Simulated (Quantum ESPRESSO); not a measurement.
**Moments of VAu4 from a parallel start**

Does VAu4 keep a moment from a parallel start?

Program: Quantum ESPRESSO 7.5. Level of theory: PBE; plane waves with GBRV 1.5 PBE potentials, no spin-orbit coupling. Results are calculated unless marked as measured.

Report form: the programs' logs are mostly left out.

**1. Set-up**

The structure is tetragonal, space group I4/m (No. 87). Conventional cell: a = 6.491 Å, b = 6.491 Å, c = 4.030 Å, α = 90.00°, β = 90.00°, γ = 90.00°. Nearest to V lie 12 Au at 2.86 to 2.90 Å. Nearest to Au lie 9 Au at 2.83 to 2.98 Å and 3 V at 2.86 to 2.90 Å. Farther neighbours are not listed.

The cell comes from Materials Project 2023-11-01, a database of computed structures, and need not be the stable phase.

**2. Run 1 (ferro +)**

The signs are those of the starting moments on the seeded atoms, the atoms that are given a moment.

File pw.in:

```
&CONTROL
  calculation = 'scf'
  prefix = 'pwscf'
  outdir = './tmp'
  pseudo_dir = './pseudo'
  disk_io = 'nowf'
/
&SYSTEM
  ibrav = 0
  celldm(1) = 8
  nat = 5
  ntyp = 2
  ecutwfc = 40
  ecutrho = 280
  nbnd = 39
  occupations = 'smearing'
  smearing = 'fd'
  degauss = 0.00999582
  nspin = 2
  starting_magnetization(1) = 0.1154
  starting_magnetization(2) = 0
/
&ELECTRONS
  conv_thr = 1d-08
  electron_maxstep = 150
  mixing_beta = 0.3
/
ATOMIC_SPECIES
V      50.9415 v_pbe_v1.4.uspp.F.UPF
Au    196.9666 au_pbe_v1.uspp.F.UPF
CELL_PARAMETERS alat
  -0.7666442138452    0.7666442138452    0.4759813864059
   0.7666442138452   -0.7666442138452    0.4759813864059
   0.7666442138452    0.7666442138452   -0.4759813864059
ATOMIC_POSITIONS crystal
V       0.0000000000    0.0000000000    0.0000000000
Au      0.6034164200    0.2047435500    0.8081599700
Au      0.3965835800    0.7952564500    0.1918400300
Au      0.2047435500    0.3965835800    0.6013271300
Au      0.7952564500    0.6034164200    0.3986728700
K_POINTS automatic
8 8 8 0 0 0
```

Launch:

```console
$ OMP_NUM_THREADS=1 mpirun -n 4 pw.x -nk 4 -in pw.in > pw.out
```

The job ended after 2.3 min (4 MPI ranks of Arm Neoverse V2, shared host; peak memory 0.91 GiB).

Spin moment in the atom's sphere by atom:

```
atom  spin moment in the atom's sphere (μB)
  V1                                   1.92
 Au2                                   0.00
 Au3                                   0.00
 Au4                                   0.00
 Au5                                   0.00
```

Read from the output:

```yaml
smearing_term_ts: 0.2616 eV
magnetization: 2.027 μB
absolute_magnetization: 2.256 μB
final_state: ferromagnetic
```

**3. Run 2, typed as no spin polarisation**

Changes to pw.in since step 2:

```diff
@@ -14,3 +14,3 @@
   ecutrho = 280
-  nbnd = 39
+  nbnd = 38
   occupations = 'smearing'
@@ -18,5 +18,2 @@
   degauss = 0.00999582
-  nspin = 2
-  starting_magnetization(1) = 0.1154
-  starting_magnetization(2) = 0
 /
```

It took 52 s on 4 MPI ranks; peak memory 0.74 GiB.

Read from the output:

```yaml
smearing_term_ts: 0.3593 eV
final_state: non-magnetic (no spin polarisation)
```

**4. A faulty input**

One input was spoiled on purpose, to see how the program answers.

File pw.in:

```
&CONTROL
  calculation = 'scf'
  prefix = 'pwscf'
  outdir = './tmp'
  pseudo_dir = './pseudo'
  disk_io = 'nowf'
/
&SYSTEM
  ibrav = 0
  nat = 5
  ntyp = 2
  ecutwfc = 40
  ecutrho = 280
  nbnd = 39
  occupations = 'smearing'
  smearing = 'fd'
  degauss = 0.00999582
  nspin = 2
  tot_magnetization = 400
  starting_magnetization(1) = 0.1154
  starting_magnetization(2) = 0
/
&ELECTRONS
  conv_thr = 1d-08
  electron_maxstep = 75
  mixing_beta = 0.3
/
ATOMIC_SPECIES
V      50.9415 v_pbe_v1.4.uspp.F.UPF
Au    196.9666 au_pbe_v1.uspp.F.UPF
CELL_PARAMETERS angstrom
  -3.2455251747    3.2455251747    2.0150280200
   3.2455251747   -3.2455251747    2.0150280200
   3.2455251747    3.2455251747   -2.0150280200
ATOMIC_POSITIONS crystal
V       0.0000000000    0.0000000000    0.0000000000
Au      0.6034164200    0.2047435500    0.8081599700
Au      0.3965835800    0.7952564500    0.1918400300
Au      0.2047435500    0.3965835800    0.6013271300
Au      0.7952564500    0.6034164200    0.3986728700
K_POINTS automatic
8 8 8 0 0 0
```

Run time: 0.64 s. Hardware: 4 MPI ranks; peak memory 0.05 GiB.

The program refused the input before any cycle.

The program's message: “setup (1): too few spin up bands”

The fault put into the input: tot_magnetization larger than the electron count.

**5. Energies of the orders**

An order is kept where moments of 0.15 μB or more survive with the typed signs; meshes match where a doubled cell samples the same k points as the first cell.

Orders:

```
               start    final state  typed order kept  energy over the lowest (meV a seeded atom)  largest site moment (μB)  net moment (μB a cell of the first run)  mesh matched  CPU time (s)
             ferro +  ferromagnetic               yes                                           0                     1.916                                    2.027           yes         548.2
no spin polarisation   non-magnetic                 -                                       259.4                         0                                        0           yes         206.1
```

**6. What came out**

```
state found           : ferromagnetic (from ferro +)
largest site moment   : 1.92 μB
state without moments : 259 meV a seeded atom higher
```

What this shows: No opposed start was run, so this says nothing of the order that the crystal takes. Energies are free energies at an electronic temperature of 1580 K, which lowers moments and differences where the moments are itinerant.

[Logs and program files are shortened in this print: banners, set-up blocks, solver, clock and traceback lines can be left out without a mark of their own.]

[Logs are printed without paths, hosts, clocks, repeated set-up lines and the standing remarks that a program may print on its own settings, such as how far it seeks lower states.]

[Hosts, paths, dates, database ids (printed as entryN), source tags and the programs' standing remarks are cut or masked in the printed files.]

[Where a cell is said to come from a database of computed structures, the database is the Materials Project.]
